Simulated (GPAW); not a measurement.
Two runs on LiBr (Fm-3m).

The structure is cubic, space group Fm-3m (No. 225). The conventional cell has a = 5.501 Å, b = 5.501 Å, c = 5.501 Å, α = 90.00°, β = 90.00°, γ = 90.00°. Li has 6 Br at 2.75 Å nearest. Br has 6 Li at 2.75 Å nearest. Farther neighbours and most contacts between anions are not listed.

```
Li Br
1.0
     0.00000    2.75065    2.75065
     2.75065    0.00000    2.75065
     2.75065    2.75065    0.00000
Li Br
1 1
Direct
  0.00000 0.00000 0.00000
  0.50000 0.50000 0.50000
```

The cell and positions come from the Crystallography Open Database and are kept as given unless a step says otherwise.

The first (GPAW, G0W0 on PBE, PAW, 4×4×4 mesh, 173 bands, screening to 150 eV, Godby-Needs plasmon pole) moved the gap on the mesh from 4.94 eV to 7.16 eV.

**Question.** What gap does the second give (GPAW, one-shot HSE06 on PBE, PAW, 4×4×4 mesh, static)?

6.05 eV, that is −1.10 eV from the first. A hybrid holds a fixed share of exchange, and no screening is computed.

The 4×4×4 mesh is coarse for this cell, which bears on the long-range parts of exchange and screening.

Measured cost of this study's runs, whether or not they are used above (GPAW, LiBr, 2 atoms, cutoff 600 eV), all on 4 MPI ranks of Arm Neoverse V1, shared host:

| run | level | k-mesh | bands | screening cutoff | frequencies | wall time |
| --- | --- | --- | --- | --- | --- | --- |
| SCF | PBE | 8×8×8 | – | – | – | 5.6 s |
| states at fixed density | PBE | 4×4×4 | 383 | – | – | 10 s |
| G0W0 | PBE | 4×4×4 | 173 | 150 eV | plasmon pole | 31 s |
| hybrid levels | HSE06 on PBE | 4×4×4 | – | – | – | 3.4 s |

Each time is that of one step. Some steps read the files of earlier runs, which need not all be listed here.

[Paths, hosts, dates, memory and timing lines, banners, echoed tables and standing remarks are left out of the program output.]

[Logs are printed without paths, hosts, clocks, repeated set-up lines and the standing remarks that a program may print on its own settings, such as how far it seeks lower states.]

[Runs of the session that timed out or met a known fault of the program may be left out.]

[Hosts, paths, dates, database ids (printed as entryN), source tags and the programs' standing remarks are cut or masked in the printed files.]
